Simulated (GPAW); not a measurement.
# Bands by layer and vacuum level of monolayer SiS2, part 4 of 4

Wanted: the bands by layer, the work function or ionisation potential, and valence spectra of monolayer SiS2.

GPAW 26.7.0; DFT, PBEsol, PAW datasets of GPAW, plane waves, scalar-relativistic.

So far, gap on the k-mesh (eV): step 2 (the crystal that the slab is cut from) 3.18.

**4. Layer-resolved bands, DOS and potential (continued)**

Peaks of A(k,E) at the labelled points: for each region the eleven nearest the zero at most, each over 6 % of that point's highest, and the highest may be left out; weight and spread sum the levels within three half widths or 0.3 eV, so near peaks share levels. Peaks of the spectral function, the first 40 of 131 rows:

```csv
point,weight on,E (eV),A (1/eV),weight near the peak,rms spread of levels (eV)
X,total,-5.12,3.61,2,0
X,total,-4.42,3.914,2,0
X,total,-3.72,4.481,4,0.185
X,total,-3.4,4.511,4,0.185
X,total,-2.72,3.998,2,0
X,total,-1.4,7.347,6,0.178
X,total,-0.64,7.282,6,0.209
X,total,-0.24,4.702,6,0.209
X,total,3.98,4.221,4,0.192
X,total,4.34,4.518,6,0.392
X,total,4.94,4.762,6,0.389
X,top,-5.12,0.986,0.562,0
X,top,-4.42,0.795,0.384,0
X,top,-3.74,1.035,0.886,0.185
X,top,-3.4,0.978,0.886,0.185
X,top,-2.72,1.007,0.509,0
X,top,-1.4,1.982,1.656,0.178
X,top,-0.64,1.799,1.519,0.213
X,top,-0.24,1.248,1.519,0.213
X,top,3.98,1.01,0.918,0.192
X,top,4.34,0.995,1.362,0.396
X,top,4.94,1.069,1.354,0.388
X,middle,-5.12,0.877,0.503,0
X,middle,-4.42,0.76,0.39,0
X,middle,-3.72,0.737,0.663,0.185
X,middle,-3.4,0.766,0.663,0.185
X,middle,-2.72,0.681,0.347,0
X,middle,-1.7,0.803,0.8,0.182
X,middle,-1.42,0.902,0.8,0.182
X,middle,-0.64,0.756,0.58,0.204
X,middle,3.98,1.166,1.01,0.189
X,middle,4.34,1.008,1.423,0.395
X,middle,4.94,1.06,1.403,0.392
Γ,total,-5.28,2.635,2,0.12
Γ,total,-4.18,5.103,5,0.26
Γ,total,-3.84,3.907,6,0.323
Γ,total,-3.6,3.91,5,0.295
Γ,total,-2.02,6.336,7,0.293
Γ,total,-1.54,5.78,6,0.249
Γ,total,-0.74,6.089,7,0.251
```

From the valence-band maximum. The planar mean, electrostatic potential by z:

z (Å), planar mean, electrostatic potential (eV) and a bar from the least value:
```
        0        6.6 ##############################
        1        6.6 ##############################
        2        6.6 ##############################
        3        6.6 ##############################
        4        6.6 ##############################
        5        6.6 ##############################
        6        6.3 #############################
        7       -0.2 ################
        8       -7.5 
        9        0.8 ##################
       10       -7.3 #
       11       -0.6 ###############
       12        6.3 #############################
       13        6.6 ##############################
       14        6.6 ##############################
       15        6.6 ##############################
       16        6.6 ##############################
       17        6.6 ##############################
```

The DOS has structure finer than the step of the table below, so its rows give means over 0.5 eV, whole bins alone (the curve runs from -15.3 to 5.95 eV). Peaks (eV: height): -11.65: 19.6, -4.35: 11.8, -1.55: 15.5, -0.65: 15.0, -0.25: 15.9, 4.05: 12.8, 5.15: 13.4.

The DOS by E, zero at the valence-band maximum; means over each step:

```csv
E (eV),DOS (states/eV/cell)
-15.0,0
-14.5,0.0175
-14.0,3.41
-13.5,4.39
-13.0,1.21
-12.5,4.53
-12.0,7.38
-11.5,11.0
-11.0,0.0535
-10.5,0
-10.0,0
-9.5,0
-9.0,0
-8.5,0
-8.0,0.403
-7.5,1.79
-7.0,2.76
-6.5,2.76
-6.0,1.47
-5.5,5.20
-5.0,1.62
-4.5,5.43
-4.0,7.24
-3.5,8.26
-3.0,3.55
-2.5,6.52
-2.0,8.76
-1.5,13.1
-1.0,5.99
-0.5,14.1
0.0,7.04
0.5,0.00380
1.0,0
1.5,0
2.0,0
2.5,0
3.0,0.0657
3.5,4.31
4.0,9.95
4.5,6.27
5.0,9.29
5.5,8.60
```

Electrostatic potential energy averaged over the atom's compensation charge by atom:

```csv
atom,electrostatic potential energy averaged over the atom's compensation charge (eV)
S1,-190
S2,-190
S3,-190
S4,-190
Si5,-85
Si6,-85
Si7,-85
Si8,-85
S9,-190
S10,-190
S11,-190
S12,-190
```

States with weight above 0.08 nearest the zero at X of the zone, within the window kept, -6.2 to 6.3 eV (levels that the program groups as degenerate share a row):

```csv
E (eV),"weight, total","weight, top","weight, middle"
-3.75,2.00,0.47,0.32
-3.38,2.00,0.41,0.34
-2.72,2.00,0.51,0.35
-1.75,2.00,0.58,0.34
-1.45,2.00,0.57,0.26
-1.33,2.00,0.51,0.21
-0.69,2.00,0.47,0.22
-0.61,2.00,0.50,0.19
-0.21,2.00,0.55,0.17
3.96,2.00,0.49,0.60
```

States with weight above 0.08 nearest the zero at Γ of the zone, within the window kept, -6.2 to 6.3 eV (levels that the program groups as degenerate share a row):

```csv
E (eV),"weight, total","weight, top","weight, middle"
-1.61,1.00,0.24,0.13
-1.53,1.00,0.28,0.14
-1.48,1.00,0.31,0.15
-0.81,1.00,0.26,0.10
-0.74,1.00,0.25,0.13
-0.73,1.00,0.27,0.08
-0.33,1.00,0.27,0.11
-0.31,1.00,0.26,0.10
-0.26,1.00,0.24,0.09
-0.16,1.00,0.23,0.10
```

States with weight above 0.08 nearest the zero at Y of the zone, within the window kept, -6.2 to 6.3 eV (levels that the program groups as degenerate share a row):

```csv
E (eV),"weight, total","weight, top","weight, middle"
-3.64,2.00,0.38,0.44
-3.08,2.00,0.46,0.36
-2.36,2.00,0.47,0.37
-2.06,2.00,0.52,0.17
-1.59,2.00,0.58,0.30
-1.52,2.00,0.50,0.22
-0.66,2.00,0.55,0.23
-0.24,2.00,0.51,0.19
-0.20,2.00,0.53,0.13
3.34,2.00,0.36,0.45
```

States with weight above 0.08 nearest the zero at S of the zone, within the window kept, -6.2 to 6.3 eV (levels that the program groups as degenerate share a row):

```csv
E (eV),"weight, total","weight, top","weight, middle"
-3.61,2.00,0.39,0.43
-3.49,2.00,0.43,0.45
-2.29,2.00,0.47,0.26
-2.12,2.00,0.52,0.23
-1.82,2.00,0.58,0.24
-1.19,2.00,0.56,0.29
-0.78,2.00,0.54,0.18
-0.32,2.00,0.49,0.19
-0.01,2.00,0.52,0.16
3.98,2.00,0.44,0.38
```

The largest force component on a free atom is 0.020 eV/Å, so the atoms are at rest for these settings too.

**5. What came out**

```json
{
 "ionisation potential": "6.57 eV",
 "electron affinity (Kohn–Sham)": "3.26 eV"
}
```

The valence top of monolayer SiS2 lies 6.57 eV below the vacuum and the lowest empty level 3.26 eV. The gap on the path is indirect, from a point between S and X to a point between Γ and Y. The scalar-relativistic gap is 0.12 eV wider than in the crystal as given, the usual direction, since the bands that disperse along the stacking narrow in few sheets; relaxation of the sheet may add to it. The structure comes from a computed Materials Project entry, not from a measurement. The in-plane lattice is the parent's, not this functional's own, and band edges are sensitive to such strain. Where the k-mesh misses a band edge that the path finds, ionisation potential and affinity are moved to the path's edges (step: bands). The affinity uses the Kohn–Sham gap, which is too small, so the true affinity is lower and the true ionisation potential usually higher.

Wall times of the underlying runs (GPAW, PBEsol, SiS2, 12 atoms, cutoff 420 eV), all on 4 MPI ranks of Intel Xeon Platinum 8488C (Sapphire Rapids), shared host:

| run | k-mesh | wall time |
| --- | --- | --- |
| SCF | 4×4×4 | 32 s |
| relaxation | 4×4×1 | 2.5 min |
| SCF and bands | 4×6×1 | 5.5 min |

[Logs are printed without paths, hosts, clocks, repeated set-up lines and the standing remarks that a program may print on its own settings, such as how far it seeks lower states.]

[Hosts, paths, dates, database ids (printed as entryN), source tags and the programs' standing remarks are cut or masked in the printed files.]

[Maps of the electrostatic potential energy from the unnamed code leave out the sawtooth potential of an applied field or a dipole correction, so their vacuum need not be flat; work functions include it.]
